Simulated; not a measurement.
# Charge state −1 of H_i (bond centre, by O) in Al2O3 (R-3c)

One charge state (−1) of a hydrogen interstitial in Al2O3 (R-3c), run in a cell of 80 host atoms with 1 H put in.

Calculated with an electronic-structure code; plane-wave PAW DFT, PBEsol; relaxation and single points of a defect supercell at fixed charge in a uniform background.

## Step 1: The structure

The cell holds 81 atoms: 32 Al, 48 O and 1 H. Its edges and angles: a = 10.280 Å, b = 10.280 Å, c = 10.280 Å, α = 55.3°, β = 55.3°, γ = 55.3°. It derives from Al2O3 (space group R-3c). Nearest the centre at fractional (0.526, 0.352, 0.449): H81 at 0.00 Å, Al2 at 0.93 Å, O49 at 0.93 Å, O18 at 2.13 Å, O47 at 2.19 Å, O26 at 2.24 Å, Al53 at 2.24 Å, O20 at 2.24 Å. The cell carries charge −1.

Known beforehand: the electronic dielectric constant, (3.30, 3.30, 3.26), and the static one, (9.72, 9.72, 11.81), computed on the host (DFPT, PBEsol).

The cell's shortest repeat is 9.5 Å.

## Step 2: Relaxation, PBEsol

Each atom starts 0.05 Å or so off its site in a random direction. Forces are taken at one point at (¼, ¼, ¼). The cell holds 1 electron more than the neutral one, with a uniform background that keeps it neutral on the whole.

The input, qm1.relax/input.yaml:

```yaml
crystal:
  lattice:
    - [4.77386743, 2.75619364, 8.67653806]
    - [-4.77386743, 2.75619364, 8.67653806]
    - [0.0, -5.51238729, 8.67653806]
  atoms:
    - { symbol: Al, position: [0.32396044, 0.32396044, 0.32396044] }
    - { symbol: Al, position: [0.42603956, 0.42603956, 0.42603956] }
    - { symbol: Al, position: [0.07396044, 0.07396044, 0.07396044] }
    - { symbol: Al, position: [0.17603956, 0.17603956, 0.17603956] }
    - { symbol: O, position: [0.22207012, 0.02792988, 0.375] }
    - { symbol: O, position: [0.47207012, 0.125, 0.27792988] }
    - { symbol: O, position: [0.02792988, 0.375, 0.22207012] }
    - { symbol: O, position: [0.375, 0.22207012, 0.02792988] }
    - { symbol: O, position: [0.125, 0.27792988, 0.47207012] }
    - { symbol: O, position: [0.27792988, 0.47207012, 0.125] }
    - { symbol: Al, position: [0.32396044, 0.32396044, 0.82396044] }
    - { symbol: Al, position: [0.42603956, 0.42603956, 0.92603956] }
    - { symbol: Al, position: [0.07396044, 0.07396044, 0.57396044] }
    - { symbol: Al, position: [0.17603956, 0.17603956, 0.67603956] }
    - { symbol: O, position: [0.22207012, 0.02792988, 0.875] }
    - { symbol: O, position: [0.47207012, 0.125, 0.77792988] }
    - { symbol: O, position: [0.02792988, 0.375, 0.72207012] }
    - { symbol: O, position: [0.375, 0.22207012, 0.52792988] }
    - { symbol: O, position: [0.125, 0.27792988, 0.97207012] }
    - { symbol: O, position: [0.27792988, 0.47207012, 0.625] }
    - { symbol: Al, position: [0.32396044, 0.82396044, 0.32396044] }
    - { symbol: Al, position: [0.42603956, 0.92603956, 0.42603956] }
    - { symbol: Al, position: [0.07396044, 0.57396044, 0.07396044] }
    - { symbol: Al, position: [0.17603956, 0.67603956, 0.17603956] }
    - { symbol: O, position: [0.22207012, 0.52792988, 0.375] }
    - { symbol: O, position: [0.47207012, 0.625, 0.27792988] }
    - { symbol: O, position: [0.02792988, 0.875, 0.22207012] }
    - { symbol: O, position: [0.375, 0.72207012, 0.02792988] }
    - { symbol: O, position: [0.125, 0.77792988, 0.47207012] }
    - { symbol: O, position: [0.27792988, 0.97207012, 0.125] }
    - { symbol: Al, position: [0.32396044, 0.82396044, 0.82396044] }
    - { symbol: Al, position: [0.42603956, 0.92603956, 0.92603956] }
    - { symbol: Al, position: [0.07396044, 0.57396044, 0.57396044] }
    - { symbol: Al, position: [0.17603956, 0.67603956, 0.67603956] }
    - { symbol: O, position: [0.22207012, 0.52792988, 0.875] }
    - { symbol: O, position: [0.47207012, 0.625, 0.77792988] }
    - { symbol: O, position: [0.02792988, 0.875, 0.72207012] }
    - { symbol: O, position: [0.375, 0.72207012, 0.52792988] }
    - { symbol: O, position: [0.125, 0.77792988, 0.97207012] }
    - { symbol: O, position: [0.27792988, 0.97207012, 0.625] }
    - { symbol: Al, position: [0.82396044, 0.32396044, 0.32396044] }
    - { symbol: Al, position: [0.92603956, 0.42603956, 0.42603956] }
    - { symbol: Al, position: [0.57396044, 0.07396044, 0.07396044] }
    - { symbol: Al, position: [0.67603956, 0.17603956, 0.17603956] }
    - { symbol: O, position: [0.72207012, 0.02792988, 0.375] }
    - { symbol: O, position: [0.97207012, 0.125, 0.27792988] }
    - { symbol: O, position: [0.52792988, 0.375, 0.22207012] }
    - { symbol: O, position: [0.875, 0.22207012, 0.02792988] }
    - { symbol: O, position: [0.625, 0.27792988, 0.47207012] }
    - { symbol: O, position: [0.77792988, 0.47207012, 0.125] }
    - { symbol: Al, position: [0.82396044, 0.32396044, 0.82396044] }
    - { symbol: Al, position: [0.92603956, 0.42603956, 0.92603956] }
    - { symbol: Al, position: [0.57396044, 0.07396044, 0.57396044] }
    - { symbol: Al, position: [0.67603956, 0.17603956, 0.67603956] }
    - { symbol: O, position: [0.72207012, 0.02792988, 0.875] }
    - { symbol: O, position: [0.97207012, 0.125, 0.77792988] }
    - { symbol: O, position: [0.52792988, 0.375, 0.72207012] }
    - { symbol: O, position: [0.875, 0.22207012, 0.52792988] }
    - { symbol: O, position: [0.625, 0.27792988, 0.97207012] }
    - { symbol: O, position: [0.77792988, 0.47207012, 0.625] }
    - { symbol: Al, position: [0.82396044, 0.82396044, 0.32396044] }
    - { symbol: Al, position: [0.92603956, 0.92603956, 0.42603956] }
    - { symbol: Al, position: [0.57396044, 0.57396044, 0.07396044] }
    - { symbol: Al, position: [0.67603956, 0.67603956, 0.17603956] }
    - { symbol: O, position: [0.72207012, 0.52792988, 0.375] }
    - { symbol: O, position: [0.97207012, 0.625, 0.27792988] }
    - { symbol: O, position: [0.52792988, 0.875, 0.22207012] }
    - { symbol: O, position: [0.875, 0.72207012, 0.02792988] }
    - { symbol: O, position: [0.625, 0.77792988, 0.47207012] }
    - { symbol: O, position: [0.77792988, 0.97207012, 0.125] }
    - { symbol: Al, position: [0.82396044, 0.82396044, 0.82396044] }
    - { symbol: Al, position: [0.92603956, 0.92603956, 0.92603956] }
    - { symbol: Al, position: [0.57396044, 0.57396044, 0.57396044] }
    - { symbol: Al, position: [0.67603956, 0.67603956, 0.67603956] }
    - { symbol: O, position: [0.72207012, 0.52792988, 0.875] }
    - { symbol: O, position: [0.97207012, 0.625, 0.77792988] }
    - { symbol: O, position: [0.52792988, 0.875, 0.72207012] }
    - { symbol: O, position: [0.875, 0.72207012, 0.52792988] }
    - { symbol: O, position: [0.625, 0.77792988, 0.97207012] }
    - { symbol: O, position: [0.77792988, 0.97207012, 0.625] }
    - { symbol: H, position: [0.525524, 0.35206, 0.448988] }
  host:
    repeats: [2, 2, 2]
    atoms:
      - { symbol: Al, position: [0.64792089, 0.64792089, 0.64792089] }
      - { symbol: Al, position: [0.85207911, 0.85207911, 0.85207911] }
      # ... 8 more atoms of the perfect host
total_charge: -1
basis:
  ecutwfc: 420
  xc_grid: 2
hamiltonian:
  xc: pbesol
kpoints:
  mp_grid: { grid: [1, 1, 1], shift: [0.25, 0.25, 0.25] }
scf:
  occupations: { method: fixed }
  max_iter: 80
output:
  forces: true
  charged_corrections:
    epsilon: [3.3, 3.3, 3.26]
    static_epsilon: [9.72, 9.72, 11.81]
    defect_position: [0.525524, 0.35206, 0.448988]
relax:
  f_tol: 0.02
  max_steps: 80
  random_displacement: { amplitude: 0.05, seed: 3669 }
checkpoint:
  write: "../qm1.relax.run"
  compress: false
  write_wavefunctions: true
  write_every: 100000
```

Run with:

```console
$ dft run input.yaml --threads 8 --pin off --max-ram 22609MiB --backend cpu --events-out ev --progress --plain --runs-dir out
```

Numbers of over 12 decimals in the logs are rounded to 6 here.

The log of the run:

```text
[... repeated set-up lines and file paths are left out, and long positions are rounded to six places ...]
Engine: dft, aarch64-unknown-linux-gnu
Pseudopotentials: kind: paw
Pseudopotential: Al, paw, valence charge 3, recommended cutoff 420 eV (normal), Al.paw
Pseudopotential: O, paw, valence charge 6, recommended cutoff 420 eV (normal), O.paw
Pseudopotential: H, paw, valence charge 1, recommended cutoff 420 eV (normal), H.paw
Functional definition: PBEsol
  exchange = pbesol_x
  correlation = pbesol_c
Crystal: 81 atoms, lattice volume = 684.980 Å³
Basis set: ecut = 420 eV, 13367 PW (Γ), exchange–correlation on 144×144×144 points (8 copies of the dense FFT grid, shifted against one another)
Bands: 274, of which v1, the nominal top of the filled ones, is band 193 counted from 1 (192 counted from 0)
Symmetry: 1 space group operations
k-points: 1
Non-local potential: Al, projectors of the file, l = 0: 2, l = 1: 2, l = 2: 1
Non-local potential: O, projectors of the file, l = 0: 2, l = 1: 2, l = 2: 1
Non-local potential: H, projectors of the file, l = 0: 2, l = 1: 1
PAW form: soft (Blöchl's): semilocal exchange-correlation on the pseudo side does not see the compensation charge
PAW frozen core: Al, regenerated for the run's functional, and the local potential with it (the file was generated under x = pbe(κ = 0.804, μ = 0.219515), c = pbe(β = 0.066725))
PAW frozen core: O, regenerated for the run's functional, and the local potential with it (the file was generated under x = pbe(κ = 0.804, μ = 0.219515), c = pbe(β = 0.066725))
PAW one-centre angular grid: Al, 110 points (default); XC on 64 Gauss nodes
PAW one-centre angular grid: O, 110 points (default); XC on 64 Gauss nodes
PAW one-centre angular grid: H, 110 points (default); XC on 64 Gauss nodes
Initial density: superposition of atomic densities (neutral atoms scaled as one to the charged cell's electrons: chi_scale 0, normalization atom), corrected by the library's trained network
Initial wavefunctions: pseudopotential atomic-orbital guess
Functional: x = pbesol(κ = 0.804, μ = 0.123457), c = pbesol(β = 0.046)
SCF iter   1: F=—  HF=-43816.998265 eV  |F-HF|=—  |Δ(HF+E_count)|=         —  Δρ=2.40e-2  dr2=3.32e0  ethr=1.77e-3  ⟨swp⟩=6.0  Hψ=898  notcnv=0  defer=79
preconditioner: auto → Resta (q_TF=auto, 2.480 Å⁻¹)  ε∞=3.6  [insulator: Δε(μ)=1.233 eV  Ē_g=17.281 eV  n_scr=174 (ndim 8)  ℏωp=27.8 eV  f_vac=0.000  ε∞_Penn≈3.6]
SCF iter   2: F=—  HF=-43815.999600 eV  |F-HF|=—  |Δ(HF+E_count)|=   9.99e-1  Δρ=5.33e-3  dr2=1.31e-1  ethr=8.61e-4  ⟨swp⟩=3.0  Hψ=479  notcnv=0  defer=79
SCF iter   3: F=—  HF=-43815.984210 eV  |F-HF|=—  |Δ(HF+E_count)|=   1.54e-2  Δρ=2.53e-3  dr2=2.92e-2  ethr=3.40e-5  ⟨swp⟩=3.0  Hψ=397  notcnv=0  defer=79
SCF iter   4: F=—  HF=-43815.982951 eV  |F-HF|=—  |Δ(HF+E_count)|=   1.26e-3  Δρ=1.25e-3  dr2=1.15e-2  ethr=7.56e-6  ⟨swp⟩=4.0  Hψ=544  notcnv=0  defer=79
SCF iter   5: F=—  HF=-43815.981300 eV  |F-HF|=—  |Δ(HF+E_count)|=   1.65e-3  Δρ=2.09e-4  dr2=2.48e-4  ethr=2.98e-6  ⟨swp⟩=3.0  Hψ=397  notcnv=0  defer=79
SCF iter   6: F=—  HF=-43815.981894 eV  |F-HF|=—  |Δ(HF+E_count)|=   5.94e-4  Δρ=8.29e-5  dr2=3.42e-5  ethr=6.42e-8  ⟨swp⟩=2.0  Hψ=467  notcnv=0  defer=79
SCF iter   7: F=-43815.981888 eV  HF=-43815.981889 eV  |F-HF|=1.15e-6  |Δ(HF+E_count)|=   4.30e-6  Δρ=2.81e-5  dr2=3.68e-6  ethr=2.59e-9  ⟨swp⟩=5.0  Hψ=823  notcnv=0
SCF 1 converged in 7 iterations: F = -43815.981888 eV  dr2 = 3.68e-6
  greatest PAW one-centre occupation: 0.889 electrons in one spin orbital (limit 2), on the O atom at site 48 (counted from 0), in its partial waves of l = 0
relax step   1: F+E_penalty+E_count = -43815.98188825 eV  Δ(F+E_penalty+E_count) = +0.000e0 eV  max|allowed force component| = 3.013e1 eV/Å  Δτ_max = 0.0000 Å  (7 SCF iters, dr2 threshold 1.00e-5 eV, accepted)
[... the SCF cycles and remarks between the steps are left out from here to the last step ...]
relax step   2: F+E_penalty+E_count = -43821.84486536 eV  Δ(F+E_penalty+E_count) = -5.863e0 eV  max|allowed force component| = 1.605e1 eV/Å  Δτ_max = 0.1041 Å  (7 SCF iters, dr2 threshold 1.00e-4 eV, accepted)
relax step   3: F+E_penalty+E_count = -43826.22386390 eV  Δ(F+E_penalty+E_count) = -4.379e0 eV  max|allowed force component| = 5.458e0 eV/Å  Δτ_max = 0.1949 Å  (9 SCF iters, dr2 threshold 1.00e-4 eV, accepted)
relax step   4: F+E_penalty+E_count = -43827.81066113 eV  Δ(F+E_penalty+E_count) = -1.587e0 eV  max|allowed force component| = 4.492e0 eV/Å  Δτ_max = 0.2000 Å  (7 SCF iters, dr2 threshold 1.00e-4 eV, accepted)
relax step   5: F+E_penalty+E_count = -43828.90424355 eV  Δ(F+E_penalty+E_count) = -1.094e0 eV  max|allowed force component| = 3.675e0 eV/Å  Δτ_max = 0.1954 Å  (6 SCF iters, dr2 threshold 1.00e-4 eV, accepted)
relax step   6: F+E_penalty+E_count = -43829.62267184 eV  Δ(F+E_penalty+E_count) = -7.184e-1 eV  max|allowed force component| = 2.329e0 eV/Å  Δτ_max = 0.1935 Å  (6 SCF iters, dr2 threshold 1.00e-4 eV, accepted)
relax step   7: F+E_penalty+E_count = -43830.07064346 eV  Δ(F+E_penalty+E_count) = -4.480e-1 eV  max|allowed force component| = 9.563e-1 eV/Å  Δτ_max = 0.2000 Å  (5 SCF iters, dr2 threshold 1.00e-4 eV, accepted)
relax step   8: F+E_penalty+E_count = -43830.39209088 eV  Δ(F+E_penalty+E_count) = -3.214e-1 eV  max|allowed force component| = 6.757e-1 eV/Å  Δτ_max = 0.2000 Å  (5 SCF iters, dr2 threshold 1.00e-4 eV, accepted)
relax step   9: F+E_penalty+E_count = -43830.65077796 eV  Δ(F+E_penalty+E_count) = -2.587e-1 eV  max|allowed force component| = 6.924e-1 eV/Å  Δτ_max = 0.2000 Å  (5 SCF iters, dr2 threshold 7.70e-5 eV, accepted)
relax step  10: F+E_penalty+E_count = -43830.94301886 eV  Δ(F+E_penalty+E_count) = -2.922e-1 eV  max|allowed force component| = 7.879e-1 eV/Å  Δτ_max = 0.1964 Å  (5 SCF iters, dr2 threshold 1.00e-4 eV, accepted)
relax step  11: F+E_penalty+E_count = -43831.33887050 eV  Δ(F+E_penalty+E_count) = -3.959e-1 eV  max|allowed force component| = 8.717e-1 eV/Å  Δτ_max = 0.1947 Å  (6 SCF iters, dr2 threshold 1.00e-4 eV, accepted)
relax step  12: F+E_penalty+E_count = -43831.56590406 eV  Δ(F+E_penalty+E_count) = -2.270e-1 eV  max|allowed force component| = 1.629e-1 eV/Å  Δτ_max = 0.1749 Å  (5 SCF iters, dr2 threshold 1.00e-4 eV, accepted)
relax step  13: F+E_penalty+E_count = -43831.57132591 eV  Δ(F+E_penalty+E_count) = -5.422e-3 eV  max|allowed force component| = 1.362e-2 eV/Å  Δτ_max = 0.0095 Å  (5 SCF iters, dr2 threshold 1.66e-6 eV, accepted)
iter 1 solved again at ethr=6.25e-11 eV; its pass at ethr=3.10e-3 eV (dr2=2.41e-7 eV) is discarded
SCF iter   1: F=—  HF=-43831.571304 eV  |F-HF|=—  |Δ(HF+E_count)|=         —  Δρ=6.80e-6  dr2=2.43e-7  ethr=6.25e-11  ⟨swp⟩=1.0  Hψ=623  notcnv=0  defer=78
SCF iter   2: F=-43831.571326 eV  HF=-43831.571326 eV  |F-HF|=7.00e-9  |Δ(HF+E_count)|=   2.16e-5  Δρ=2.50e-6  dr2=4.03e-8  ethr=2.59e-11  ⟨swp⟩=2.0  Hψ=859  notcnv=0
SCF 14 converged in 2 iterations: F = -43831.571326 eV  dr2 = 4.03e-8
relax step  14: F+E_penalty+E_count = -43831.57132602 eV  Δ(F+E_penalty+E_count) = -1.051e-7 eV  max|allowed force component| = 1.366e-2 eV/Å  Δτ_max = 0.0000 Å  (2 SCF iters, accepted)
NSCF: frozen V_eff on 1 k-points
the band table was solved once a step of the walk had ended and its energy, with any forces and stress, was formed, with the checks that follow a solve (1381 applications of the Hamiltonian). They found nothing against the state; [...]
SCF converged after 2 iterations
Free energy (F): -43831.571326 eV
Harris-Foulkes:  -43831.571326 eV  (|F-HF|=7.00e-9)
Internal energy: -43831.571326 eV  (E = F + TS)
E sigma→0 (E₀):  -43831.571326 eV
Fermi energy:    10.373866 eV
--- Per-component energies (eV) ---
  E_band       = 495.063449
  E_kinetic    = 9466.322337
  E_local      = -15803.281861  (includes V_loc(G=0)·N_el)
  E_nonlocal   = 2617.880561
  E_hartree    = 5825.593515
  E_xc         = -4868.170232
  E_vxc        = -5568.866115  (∫ρ·V_xc dr)
  E_paw        = -21897.700842  (= ΣΔE_a)
  E_vpaw       = -1868.297471  (= ΣTr[D̂ρ^β])
  E_aug_tail   = 0.119937  (compensation charges beyond the density's cutoff)
  E_ewald      = -19174.641011
  E_core_change = 2.306268  (= ΣΔE_core)
  E_smearing   = -0.000000  (= −TS)
  E_closure    = -0.000000  (closes the sum)
  E_deformation_potential = -18.625975  (in the stress; not in F)
  Σ components = -43831.571326   (vs F -43831.571326, Δ=0.00e0)
--- Forces (eV/Å), atoms counted from 1 ---
  atom   1  Al     0.00096041    -0.00070297     0.00287333
  atom   2  Al     0.00359939    -0.00078999     0.01023898
  [... 15 atoms left out ...]
  atom  18  O     -0.00357828     0.00582485     0.00548700
  [... 1 atom left out ...]
  atom  20  O     -0.00060229     0.00198069     0.00579918
  [... 5 atoms left out ...]
  atom  26  O      0.00589446     0.00048895     0.00334677
  [... 14 atoms left out ...]
  atom  41  Al     0.00547218    -0.00290557    -0.00476640
  [... 5 atoms left out ...]
  atom  47  O     -0.00389717    -0.00496626     0.00563150
  [... 1 atom left out ...]
  atom  49  O     -0.00539263    -0.00309405     0.00382771
  [... 3 atoms left out ...]
  atom  53  Al     0.00151005     0.00609070     0.01365931
  atom  54  Al     0.00589536    -0.00052805     0.00169512
  [... 26 atoms left out ...]
  atom  81  H     -0.00029158    -0.00066677    -0.00033363
  max |Σ_I F_I| component: 2.43e-5 eV/Å
--- Charged-cell corrections in eV (Makov–Payne, q = -1.000 e, ε = [9.720, 9.720, 11.810]) ---
  F (periodic)     = -43831.571326  (uncorrected; the corrections below are reported, never added to it)
  E_corr1          = +0.227441  (monopole, q²α_M/2ε̄L, of the cell on which ε is isotropic)
  F Makov-Payne    = -43831.343885  (F + E_corr1; no measured alignment; for a localised charge, not one spread in a band: unchecked)
  no potential alignment in this run, which stands beside a crystal: run the host's input off dft write-host-input, and read the two finished runs by dft place-levels (neither reads a slab, a wire or a sheet, whose cell leaves a vacuum)
--- Band table (eV) ---
  k-point 0: bands = ["-11.5155", "-10.9942", "-10.5577", "-10.5573", [... 266 left out ...] "20.6181", "20.6270", "20.7157", "20.7159"]
--- Relaxed structure (14 steps of the walk, 14 accepted, 0 SCFs on fresh bases) ---
  F+E_penalty+E_count = -43831.57132602 eV   max|allowed force component| = 1.366e-2 eV/Å
  atoms:
    - { symbol: Al, position: [0.327548, 0.325942, 0.327162] }
    - { symbol: Al, position: [0.435707, 0.434105, 0.435304] }
    [... 15 atoms left out ...]
    - { symbol: O, position: [0.375177, 0.221367, 0.529882] }
    [... 1 atom left out ...]
    - { symbol: O, position: [0.261264, 0.467198, 0.638298] }
    [... 5 atoms left out ...]
    - { symbol: O, position: [0.468781, 0.637108, 0.260876] }
    [... 14 atoms left out ...]
    - { symbol: Al, position: [0.827725, 0.322066, 0.321767] }
    [... 5 atoms left out ...]
    - { symbol: O, position: [0.530278, 0.373558, 0.222599] }
    [... 1 atom left out ...]
    - { symbol: O, position: [0.638735, 0.259627, 0.468397] }
    [... 3 atoms left out ...]
    - { symbol: Al, position: [0.574328, 0.070693, 0.572152] }
    - { symbol: Al, position: [0.677803, 0.170667, 0.675920] }
    [... 26 atoms left out ...]
    - { symbol: H, position: [0.500028, 0.498369, 0.499588] }
```

Run time: 81 s. Hardware: 8 threads of Arm Neoverse V2, shared host; peak memory 1.4 GiB.

Relaxation path:

```csv
step,energy less that of the first step (eV),largest force component (eV/Å)
1,0.0000,30.1323
2,-5.8630,16.0517
3,-10.2420,5.4580
4,-11.8288,4.4918
5,-12.9224,3.6755
6,-13.6408,2.3288
7,-14.0888,0.9563
8,-14.4102,0.6757
9,-14.6689,0.6924
10,-14.9611,0.7879
11,-15.3570,0.8717
12,-15.5840,0.1629
13,-15.5894,0.0136
14,-15.5894,0.0137
```

The atoms that moved most (Å, from the sites as typed, ahead of the random displacement, the mean shift of all atoms taken out):

| atom | dx | dy | dz | length |
| --- | --- | --- | --- | --- |
| H81 | -0.818 | 0.056 | 1.486 | 1.697 |
| Al73 | 0.010 | -0.001 | -0.270 | 0.271 |
| Al2 | 0.010 | -0.001 | 0.233 | 0.234 |
| O49 | 0.155 | 0.009 | -0.072 | 0.172 |
| O20 | -0.054 | -0.131 | -0.072 | 0.159 |
| O26 | -0.071 | 0.120 | -0.072 | 0.157 |
| O57 | 0.091 | -0.121 | 0.035 | 0.156 |
| O65 | 0.074 | 0.130 | 0.035 | 0.154 |

The largest force component ends at 0.0137 eV/Å, within the tolerance of 0.02 eV/Å. The energy fell by 15.59 eV, counted from the randomly displaced start.

Neighbours of H81 at the end:

```
atom  distance (Å)
Al73         1.673
 Al2         1.673
 O65         2.134
 O26         2.134
 O49         2.134
 O57         2.134
 O20         2.134
 O38         2.134
```

(Continued in part 2 of 2.)

[Logs are printed without paths, hosts, clocks, repeated set-up lines and the standing remarks that a program may print on its own settings, such as how far it seeks lower states.]

[Hosts, paths, dates, database ids (printed as entryN), source tags and the programs' standing remarks are cut or masked in the printed files.]

[A defect's name tells the site on which it was built; relaxed atoms can leave that site.]

[For some hosts the program warned that the k-mesh of the response run may be too coarse for force constants and the static dielectric constant; such warnings are not shown here.]
